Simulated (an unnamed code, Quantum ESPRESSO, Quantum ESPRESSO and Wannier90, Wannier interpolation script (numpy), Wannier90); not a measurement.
**AgPt: intrinsic spin Hall effect**

Aim: the intrinsic spin Hall conductivity of AgPt and its change with filling.

Method: PBE, plane waves, spinors with spin–orbit coupling; Wannier interpolation, in Quantum ESPRESSO and Wannier90.

This is a report of a sequence of runs, with most program output left out.

### Step 1. The structure

The structure is hexagonal, space group P-6m2 (No. 187). The conventional cell has a = 2.783 Å, b = 2.783 Å, c = 4.795 Å, α = 90.00°, β = 90.00°, γ = 120.00°. Ag has 6 Ag at 2.78 Å and 6 Pt at 2.89 Å nearest. Nearest to Pt lie 6 Pt at 2.78 Å and 6 Ag at 2.89 Å. Farther neighbours are not listed.

The cell is taken from the Materials Project. The cell comes from a database of computed structures and need not be a phase that has been made.

### Step 2. Self-consistent run

Without spin–orbit coupling the spin Hall conductivity of a non-magnetic crystal vanishes, so the run uses two-component states. It also sets the energy scale for the windows of the Wannier step.

File scf.in:

```
&control
  calculation = 'scf', prefix = 'w', outdir = './tmp', pseudo_dir = './pseudo'
/
&system
  ibrav = 0, nat = 2, ntyp = 2
  ecutwfc = 71
  occupations = 'smearing', smearing = 'fd', degauss = 0.003675
  nbnd = 55
  noncolin = .true., lspinorb = .true.
/
&electrons
  conv_thr = 1e-09, mixing_beta = 0.4, mixing_mode = 'plain', electron_maxstep = 100
/
CELL_PARAMETERS angstrom
 2.78304681 0.00000000 0.00000000
 -1.39152340 2.41018923 0.00000000
 0.00000000 0.00000000 4.79510668
ATOMIC_SPECIES
 Ag 1.0 Ag.upf
 Pt 1.0 Pt.upf
ATOMIC_POSITIONS crystal
 Ag 0.00000000 0.00000000 0.50000000
 Pt 0.66666667 0.33333333 0.00000000
K_POINTS automatic
 9 9 5 0 0 0
```

Command:

```bash
> OMP_NUM_THREADS=1 mpirun -n 4 pw.x -nk 4 -in scf.in > scf.out
```

The job ended after 45 s (4 MPI ranks of Arm Neoverse V1, shared host).

Numbers from this step:

* Fermi energy: 20.01 eV

The run, held to time reversal, converged; its Fermi energy lies at 20.01 eV on this program's zero.

### Step 3. Reference path

A path that lies mostly off the mesh serves as the test of the interpolation.

File bands.in:

```
&control
  calculation = 'bands', prefix = 'w', outdir = './tmp', pseudo_dir = './pseudo', verbosity = 'low'
/
&system
  ibrav = 0, nat = 2, ntyp = 2
  ecutwfc = 71
  occupations = 'smearing', smearing = 'fd', degauss = 0.003675
  nbnd = 55
  noncolin = .true., lspinorb = .true.
/
&electrons
  conv_thr = 1e-09, mixing_beta = 0.4, mixing_mode = 'plain', electron_maxstep = 100, diago_full_acc = .true.
/
CELL_PARAMETERS angstrom
 2.78304681 0.00000000 0.00000000
 -1.39152340 2.41018923 0.00000000
 0.00000000 0.00000000 4.79510668
ATOMIC_SPECIES
 Ag 1.0 Ag.upf
 Pt 1.0 Pt.upf
ATOMIC_POSITIONS crystal
 Ag 0.00000000 0.00000000 0.50000000
 Pt 0.66666667 0.33333333 0.00000000
K_POINTS crystal_b
6
 0.00000000 0.00000000 0.00000000 10
 0.50000000 0.00000000 0.00000000 10
 0.33333333 0.33333333 0.00000000 10
 0.00000000 0.00000000 0.00000000 10
 0.00000000 0.00000000 0.50000000 10
 0.50000000 0.00000000 0.50000000 10
```

Command:

```bash
> OMP_NUM_THREADS=1 mpirun -n 4 pw.x -nk 4 -in bands.in > bands.out
```

Wall time 42 s (4 MPI ranks).

### Step 4. Non-self-consistent run

This interface needs every point of a uniform mesh, without symmetry, and many empty states for the outer window.

File nscf.in:

```
&control
  calculation = 'nscf', prefix = 'w', outdir = './tmp', pseudo_dir = './pseudo', verbosity = 'low'
/
&system
  ibrav = 0, nat = 2, ntyp = 2
  ecutwfc = 71
  occupations = 'smearing', smearing = 'fd', degauss = 0.003675
  nbnd = 90
  noncolin = .true., lspinorb = .true.
  nosym = .true., noinv = .true.
/
&electrons
  conv_thr = 1e-09, mixing_beta = 0.4, mixing_mode = 'plain', electron_maxstep = 100, diago_full_acc = .true.
/
CELL_PARAMETERS angstrom
 2.78304681 0.00000000 0.00000000
 -1.39152340 2.41018923 0.00000000
 0.00000000 0.00000000 4.79510668
ATOMIC_SPECIES
 Ag 1.0 Ag.upf
 Pt 1.0 Pt.upf
ATOMIC_POSITIONS crystal
 Ag 0.00000000 0.00000000 0.50000000
 Pt 0.66666667 0.33333333 0.00000000
K_POINTS crystal
108
 0.0000000000 0.0000000000 0.0000000000 0.00925926
 0.0000000000 0.0000000000 0.3333333333 0.00925926
 0.0000000000 0.0000000000 0.6666666667 0.00925926
 ... (the rest of the uniform mesh)
```

Command:

```bash
> OMP_NUM_THREADS=1 mpirun -n 4 pw.x -nk 4 -in nscf.in > nscf.out
```

Elapsed: 3 min, on 4 MPI ranks; 12 min of CPU time.

### Step 5. Overlaps, projections and spin matrices

Overlaps between neighbouring points give spreads and the position operator; the spin matrices serve the spin current.

File pw2wan.in:

```
&inputpp
  outdir = './tmp', prefix = 'w', seedname = 'w'
  write_mmn = .true., write_amn = .true., write_spn = .true., spn_formatted = .true.
/
```

Command:

```bash
> OMP_NUM_THREADS=1 mpirun -n 4 pw2wannier90.x -in pw2wan.in > pw2wannier90.out
```

Run time: 42 s. Hardware: 4 MPI ranks.

### Step 6. Wannier90

The subspace is chosen for smoothness across the zone with the frozen states kept; with no localisation steps the functions are the projections of the trial orbitals on that subspace.

File w.win:

```
num_wann = 36
num_bands = 74
exclude_bands = 1-16
dis_win_max = 60.57
dis_froz_max = 23.01
dis_num_iter = 100
dis_conv_tol = 1e-7
dis_mix_ratio = 0.8
num_iter = 0
conv_tol = 1e-6
conv_window = 4
num_print_cycles = 50
guiding_centres = true
spinors = true
spn_formatted = true
write_u_matrices = true
begin projections
f=0.000000,0.000000,0.500000:s;p;d
f=0.666667,0.333333,0.000000:s;p;d
end projections
begin unit_cell_cart
ang
 2.78304681 0.00000000 0.00000000
 -1.39152340 2.41018923 0.00000000
 0.00000000 0.00000000 4.79510668
end unit_cell_cart
begin atoms_frac
Ag 0.00000000 0.00000000 0.50000000
Pt 0.66666667 0.33333333 0.00000000
end atoms_frac
mp_grid = 6 6 3
begin kpoints
 0.0000000000 0.0000000000 0.0000000000
 0.0000000000 0.0000000000 0.3333333333
 0.0000000000 0.0000000000 0.6666666667
 ... (the rest of the uniform mesh)
end kpoints
```

Command:

```bash
> OMP_NUM_THREADS=1 mpirun -n 4 wannier90.x w > wannier90.out
```

Wannier90's subspace iteration was stopped at its cap, which is common practice; the check of the interpolation is the first test of the model.

This step gave:

| Property | Result |
| --- | --- |
| gauge-invariant spread | 26.89 Å² |
| diagonal spread | 0.02885 Å² |
| off-diagonal spread | 19.85 Å² |
| total spread | 46.77 Å² |

### Step 7. Check of the interpolation

Before any sum the model is held against the path.

File w.win:

```
(the same file with)
geninterp = true
```

Command:

```bash
> OMP_NUM_THREADS=1 postw90.x w > geninterp.out
```

Wannier model against the run's bands. Electronic bands along the path, in eV, zero at the Fermi level; # counts the bands kept:

```csv
point,#19,#20,#21,#22,#23,#24,#25,#26
Γ,-0.95,-0.95,-0.61,-0.61,-0.26,-0.26,4.38,4.38
halfway,-1.44,-1.44,-0.61,-0.61,4.32,4.32,4.54,4.54
M,0.55,0.55,1.09,1.09,3.52,3.52,7.30,7.30
halfway,-0.98,-0.82,2.61,2.85,3.80,4.04,7.91,8.31
K,-1.23,-1.20,4.02,4.06,5.17,5.20,5.72,5.82
halfway,-0.96,-0.89,-0.59,-0.52,4.77,4.79,5.47,5.51
Γ,-0.95,-0.95,-0.61,-0.61,-0.26,-0.26,4.38,4.38
halfway,-2.31,-2.31,-0.87,-0.87,-0.32,-0.26,7.21,7.21
A,-2.17,-2.17,-0.91,-0.91,-0.32,-0.32,12.87,12.87
halfway,-1.35,-1.35,-0.86,-0.86,-0.35,-0.35,12.87,12.87
L,0.54,0.54,1.02,1.02,1.49,1.49,6.10,6.10
```

The same for DFT:

```csv
point,#19,#20,#21,#22,#23,#24,#25,#26
Γ,-0.95,-0.95,-0.61,-0.61,-0.26,-0.26,4.30,4.30
M,0.55,0.55,1.09,1.09,3.42,3.42,7.01,7.01
K,-1.23,-1.20,3.91,3.95,4.76,4.83,4.96,5.01
Γ,-0.95,-0.95,-0.61,-0.61,-0.26,-0.26,4.30,4.30
A,-2.17,-2.17,-0.91,-0.91,-0.32,-0.32,10.69,10.69
L,0.54,0.54,1.07,1.07,1.52,1.52,5.84,5.84
```

This step gave:

```yaml
miss_along_the_path_near_the_fermi_energy_r_m_s: 0.0164 eV
miss_along_the_path_near_the_fermi_energy_largest: 0.1076 eV
```

### Step 8. Berry-phase sums

Now the model is summed over the zone. Several meshes show the convergence; the finer ones use the symmetry of the state to skip equivalent points.

A script takes Wannier90's subspace and gauge as they are, with no iterations of its own, and reads the exact spin matrices. Pairs of states closer than 0.02 eV are damped in the spin and orbital sums (the key broadening serves the optics alone). Meshes are rounded to multiples of the Wannier mesh, and the results are averaged over the point group, which imposes its zeros and equalities. The key l_leaves_out drops the listed p shells from the orbital operator. 

File berry.in:

```
seed = w
model = wannier90
reduce_mesh = true
fermi_energy = 20.01281
temperature = 300
threads = 4
electrons = 21
meshes = 30 30 15  72 72 36  102 102 51
outer_window = 11.05 60.57
frozen_window = 11.05 23.01
l_leaves_out = 2 5  # p shells of the metals
broadening = 0.05
plane = -0.0 -0.5 -0.5  0 1 0  0 0 1
plane_points = 61
node_window = 0.2
node_mesh = 14
```

Command:

```bash
> python berry.py berry.in
```

It took 67 s on 4 threads; peak memory 0.49 GiB; 3.7 min of CPU time.

The model follows the run's bands within 1.5 eV of the Fermi energy to 16 meV r.m.s. and 108 meV at worst, inside the 50 and 400 meV that were set as limits.

On the meshes from coarse to fine the spin Hall component z:xy at 300 K reads 944, 1112 and 1023 (hbar/e) S/cm. The last step changes it by about 9 %.

T = 300 K, mesh [102, 102, 51]. The spin Hall conductivity by shift of the Fermi energy, zero at the neutral filling; values in (hbar/e) S/cm:

```csv
shift of the Fermi energy (eV),z:xy,x:yz,y:zx
-1.50,-231,-366,280
-1.40,20.2,-96.8,330
-1.35,224,54.7,416
-1.25,637,519,406
-1.20,766,863,271
-1.10,757,1506,12.1
-1.00,156,680,11.3
-0.95,-151,202,206
-0.85,-277,488,629
-0.75,215,650,675
-0.70,506,783,640
-0.60,895,945,609
-0.55,1009,906,600
-0.45,1170,993,585
-0.35,1243,1109,757
-0.30,1280,1089,839
-0.20,1217,1053,963
-0.10,1102,989,1059
-0.05,1103,942,1083
0.00,1023,931,1113
0.05,1011,896,1119
0.10,987,882,1120
0.20,958,840,1096
0.30,943,805,1057
0.35,964,799,1026
0.45,992,745,945
0.55,1106,679,831
0.60,948,641,748
0.70,592,574,644
0.75,469,535,605
0.85,246,475,567
0.95,83.4,424,531
1.00,25.5,398,518
1.10,-66.1,344,500
1.20,-94.3,275,462
1.25,-126,267,457
1.35,-127,211,397
1.40,-140,206,380
1.50,-151,163,333
```

Sign(Ω) log10(1 + |Ω|/Å²), Ω along x of the filled states over k along [0.0, 1.0, 0.0] and k along [0.0, 0.0, 1.0].

Ten even steps from '_' (-1.33) to '@' (1.33), each cell a mean:
```
****##%%##++++++++========================++++++++##%%##****
##%%@@@@####++++++++++================++++++++++####@@@@%%##
%%@@@@%%******++++++++++============++++++++++******%%@@@@%%
@@@@##********++++++++++============++++++++++********##@@@@
@@@@##**++++++++++========================++++++++++**##@@@@
%%%%**++++++++++++========================++++++++++++**%%%%
####**++++++++++============================++++++++++**####
####**++++++++==========--========--==========++++++++**####
******++++++++================================++++++++******
++++++++++++++================================++++++++++++++
++++++++++++====================================++++++++++++
==============++++++++++++++====++++++++++++++==============
==============++++++++++++++====++++++++++++++==============
------========++++++++++++++====++++++++++++++========------
::::--========++++++++++**++====++**++++++++++========--::::
::::--==========++++++++++========++++++++++==========--::::
....--============++++++++========++++++++============--....
____::--==========++++++============++++++==========--::____
____::--------================================--------::____
..____..------================================------..____..
::..____::::====================================::::____..::
----::..::========================================::..::----
```
Columns: k along [0.0, 1.0, 0.0] from -0.5 to 0.5; rows upwards: k along [0.0, 0.0, 1.0] from -0.5 to 0.5.

Touching points found near the Fermi energy:

```csv
k1,k2,k3,lower band of the model,E - EF (eV),Chern number (0: line or unresolved)
0.2321,0.1477,0,21,-0.011,0
0.1477,0.2321,0,21,-0.011,0
-0.1962,0.3733,0,21,-0.09,0
0.3733,-0.1962,0,21,-0.09,0
0,0.3218,0.5,23,-0.09,0
0.3218,0,0.5,23,-0.09,0
0,0.3903,0,21,0.188,0
0.3903,0,0,21,0.188,0
0.3461,-0.3461,0,21,-0.189,0
-0.3461,0.3461,0,21,-0.189,0
0.3259,-0.3259,-0.5,23,-0.065,0
-0.3259,0.3259,0.5,23,-0.065,0
```

Lorentzian half width 0.05 eV; sound only where both levels lie in the frozen window. Table of interband conductivity by photon energy:

```csv
photon energy (eV),Re xx = Re yy (S/cm),Re zz (S/cm)
0.000,372,494
0.200,454,717
0.400,869,1626
0.600,2636,2871
0.800,4093,4071
1.000,4974,5366
1.200,4506,5260
1.400,3935,4670
1.600,3641,5139
1.800,3504,5851
2.000,3594,5950
2.200,3622,5983
2.400,3840,6181
2.600,4211,5757
2.800,4460,5203
3.000,4519,4687
3.200,4582,4372
3.400,4624,4162
3.600,4557,3939
3.800,4407,3785
4.000,4269,3607
4.200,4082,3425
4.400,3931,3350
4.600,3785,3345
4.800,3688,3378
5.000,3593,3687
5.200,3540,3424
5.400,3374,3013
5.600,3366,2847
5.800,3344,2794
6.000,3403,2821
```

### Step 9. Spin Hall conductivity by postw90

postw90 gives one component by its own formula, as a check of size and sign.

File w.win:

```
(the same file with)
berry = true
berry_task = shc
shc_method = qiao
berry_kmesh = 24 24 12
shc_alpha = 2
shc_beta = 3
shc_gamma = 1
kubo_adpt_smr = false
kubo_smr_fixed_en_width = 0.02
fermi_energy_min = 19.0128
fermi_energy_max = 21.0128
fermi_energy_step = 0.1
```

Command:

```bash
> OMP_NUM_THREADS=1 mpirun -n 4 postw90.x w > shc.out
```

T = 0 K, mesh [24, 24, 12]. The spin Hall conductivity, x:yz by shift of the Fermi energy, zero at the Fermi energy typed for the model:

```csv
shift of the Fermi energy (eV),"spin Hall conductivity, x:yz ((hbar/e) S/cm)"
-1.000,241
-0.900,11
-0.800,160
-0.700,104
-0.600,1093
-0.500,1498
-0.400,808
-0.300,732
-0.200,545
-0.100,1157
0.000,740
0.100,1116
0.200,797
0.300,583
0.400,1456
0.500,316
0.600,728
0.700,-1005
0.800,776
0.900,119
1.000,125
```

The scan is centred on the Fermi energy typed for the model. At zero temperature and on this coarse mesh it is a rough check: at zero shift it gives 740, and the dense sum at 300 K gave 931 for this component.

### Step 10. By hand

The volume an atom is 16.08 Å³, and its cube root, d = 2.52 Å, serves as a length scale. One conductance quantum over that length gives (e²/h)/d = 3.874×10⁻⁵ S / 2.52×10⁻⁸ cm = 1537 S/cm. The computed 1023 (ħ/e) × S/cm is 0.67 of that. For a sample with a resistivity of 50 μΩ cm (σ = 2×10⁴ S/cm, a value assumed for the example) the spin Hall angle, θ = (2e/ħ) σ_s/σ, would be 2 × 1023/20000 = 10 %; authors who leave out the factor 2 quote half of that.

### Step 11. Summary of results

```
spin Hall conductivity z:xy (spin:current,field) at 300 K                                        : 1023 (hbar/e) S/cm
orbital Hall conductivity z:xy at 300 K, atom-centred L of d and f shells and p of p-block atoms : 1700 (hbar/e) S/cm
Wannier functions                                                                                : 36, miss along the path 16 meV r.m.s. near the Fermi energy
```

In words: The spin Hall conductivity z:xy is 1023 (hbar/e) S/cm, a sizeable value. Within ±1.0 eV this spin Hall component is largest in size, about 1280, with the Fermi energy shifted by -0.30 eV, and it changes sign in that range; away from zero shift the mesh wasn't checked. Along the transition series the intrinsic spin Hall conductivity tends to be negative up to about seven s and d electrons an atom and positive beyond, following the sign of L·S. This crystal has 10, and its sign follows the trend. The curvature on the map reaches about 39 Å². Only the intrinsic part is computed; wherever there are carriers, scattering adds side-jump and skew parts of either sign. The cell comes from a database of computed structures and need not be a phase that has been made.

[Logs and program files are shortened in this print: banners, set-up blocks, solver, clock and traceback lines can be left out without a mark of their own.]

[Logs are printed without paths, hosts, clocks, repeated set-up lines and the standing remarks that a program may print on its own settings, such as how far it seeks lower states.]

[Hosts, paths, dates, database ids (printed as entryN), source tags and the programs' standing remarks are cut or masked in the printed files.]

[Where a cell is said to come from a database of computed structures, the database is the Materials Project.]

[Lattice constants of own cells that a recipe calls measured were typed without a cited source.]

[This study's Quantum ESPRESSO runs used version 7.5.]
